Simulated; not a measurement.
# Irreducible k-points of a Γ-centred 12×12×12 mesh for diamond

I want to know how many k-points of a Γ-centred 12×12×12 mesh are really different in diamond, with two atoms in the cell. The cost of a ground-state run is close to proportional to that number, and a wrong count is an early sign that the program has not seen the symmetry I think the crystal has. The starting structure came from the Crystallography Open Database.

## Which points count as the same

A point operation R of the crystal carries a Bloch state at k into one at Rk with the same energy. In a non-magnetic crystal time reversal does the same for k and −k:

E_n(Rk) = E_n(k),  E_n(−k) = E_n(k)

The group G acting on k is therefore the point group with inversion added. Diamond already has an inversion centre, midway between bonded atoms, so time reversal adds nothing. Its space group contains screw axes and glide planes, but their fractional translations shift a Bloch state in space without changing its k, so I keep just their point parts.

| quantity | symbol | value | unit | origin |
| --- | --- | --- | --- | --- |
| divisions along reciprocal vector 1 | n_1 | 12 | – | setting of the run |
| divisions along reciprocal vector 2 | n_2 | 12 | – | setting of the run |
| divisions along reciprocal vector 3 | n_3 | 12 | – | setting of the run |
| order of the point group | ∣P∣ | 48 | – | from the space group |
| order of the group acting on k (point group with k → −k added) | ∣G∣ | 48 | – | from the space group |
| mesh points with k ≡ −k | F(I) | 8 | – | 2 for each even division and 1 for each odd one, multiplied |

## Rough division

The mesh holds

N = n₁ × n₂ × n₃ = 12 × 12 × 12 = 1728 points.

If every point had a full set of |G| distinct images, the number of inequivalent points would be

N/|G| = 1728/48 = 36.0

No point can have more images than that, so this is a lower bound. Points on axes and mirror planes have fewer, as do points on zone faces that an operation returns to themselves up to a reciprocal-lattice vector. On a mesh this coarse I don't expect them to be rare.

## Exact count

To count them properly I consider all pairs (R, k) with Rk = k modulo a reciprocal-lattice vector. A point with s distinct images is left in place by |G|/s operations. Summed over its s images, this gives |G| pairs for each set of equivalent points, whatever its size. Counting the same pairs operation by operation gives Burnside's lemma:

N_irr = (1/|G|) Σ_R F(R)

where F(R) is the number of mesh points that R leaves in place.

For the fixed points I write k = (m₁b₁ + m₂b₂ + m₃b₃)/12, with b₁ = (−1, 1, 1), b₂ = (1, −1, 1) and b₃ = (1, 1, −1) in units of 2π/a, where a is the edge of the cubic cell. Each operation turns the integers m into other integers, so the mesh maps onto itself. Modulo 12, the conditions for a point to stay in place are:

- **Mirror:** exchanging x and y requires m₁ = m₂; reversing z requires m₃ = m₁ + m₂. Either way two integers remain free.
- **Twofold rotation:** about z, 2m₃ = 0 and m₁ = m₂ − m₃; about a face diagonal, 2m₃ = 0 and m₁ = −m₂. One integer is free, with two choices for m₃.
- **Fourfold rotation about z:** m₁ = m₂ and m₃ = 0.
- **Threefold rotation about the body diagonal:** m₁ = m₂ = m₃.
- **Inversion:** each m is 0 or 6.
- **Fourfold rotoinversion:** 4m₂ = 0, m₁ = −m₂ and m₃ = 2m₂.
- **Threefold rotoinversion:** m₁ = m₂ = m₃, equal to 0 or 6.

Operations related by the cubic symmetry have equal counts, so these cases cover the whole group.

operations of G on this mesh, gathered by kind and by the number of mesh points that each leaves in place (from the rotation matrices in the basis of the cell: F counts the solutions of (Rᵀ − 1)k = integer vector on the mesh):

| kind of operation | number of operations | fixed points F of each | product |
| --- | --- | --- | --- |
| identity | 1 | 1728 | 1728 |
| mirror | 9 | 144 | 1296 |
| twofold rotation | 9 | 24 | 216 |
| fourfold rotation | 6 | 12 | 72 |
| threefold rotation | 8 | 12 | 96 |
| inversion | 1 | 8 | 8 |
| fourfold rotoinversion | 6 | 4 | 24 |
| threefold rotoinversion | 8 | 2 | 16 |

Adding the last column gives

Σ_R F(R) = 3456

N_irr = 3456/48 = 72

The identity alone gives back the rough 36. The mirrors add 1296/48 = 27, and all other operations together add the remaining 9. A mirror fixes n² points out of n³, so its relative contribution falls as 1/n: doubling the divisions in each direction would halve it. The rough division becomes good only on dense meshes.

The saving against the full mesh is

N/N_irr = 1728/72 = 24.0

which is a share

η = 24.0/48 = 0.50

of the ideal saving.

I also want the price of losing the crystal symmetry. With time reversal alone, only the points with k ≡ −k lack a distinct partner, so

N_TR = (N + F(I))/2 = (1728 + 8)/2 = 868

In this cell a displaced atom or a uniform strain always leaves an inversion centre midway between the two identical atoms. Inversion pairs k with −k just as time reversal does, so the count is still 868 if every other operation except the identity is lost. The run would then be about twelve times as expensive. All 1728 points would be needed only if the equality of E_n(k) and E_n(−k) were lost too, which requires that both inversion and time reversal be broken.

## Against the program's own reduction

| quantity | model | reference value | unit | model less reference |
| --- | --- | --- | --- | --- |
| irreducible k-points, against the number that the program reduced the mesh to | 72 | 72 (a) | – | 0 |
| rough estimate, against the same number | 36.0 | 72 (a) | – | −36.0 (−50 %) |

(a) Full calculation: unnamed code, DFT LDA, scalar-relativistic, plane waves, PAW.

The reference is the number of points to which the program reduced this mesh in a plane-wave LDA run. It is a count made from symmetry, so neither the functional nor the cutoff enters it. My exact count agrees with it, as two correct counts of the same thing must.

The rough estimate is low by half, and the fixed points account for the whole miss: three quarters of it comes from the mirror planes and the rest from the axes, the inversion and the rotoinversions.

The agreement tells me that the program worked with the full cubic symmetry on this mesh. It does not tell me that the two atoms are alike: in the zincblende arrangement, with two different atoms, the crystal loses its inversion centre, but time reversal restores k → −k and the count is the same. Nor does it show that the mesh is dense enough for a converged energy.

Wall times in the study that this comes from, which may hold more runs than are used here (LDA, C, 2 atoms, k-mesh 12×12×12, cutoff 420 eV), all on 1 × NVIDIA GB200 with 16 threads of Arm Neoverse V2, shared host:

| run | wall time |
| --- | --- |
| SCF | 1.3 s |
| SCF and states at listed k-points, from a saved state | 1.3 s |
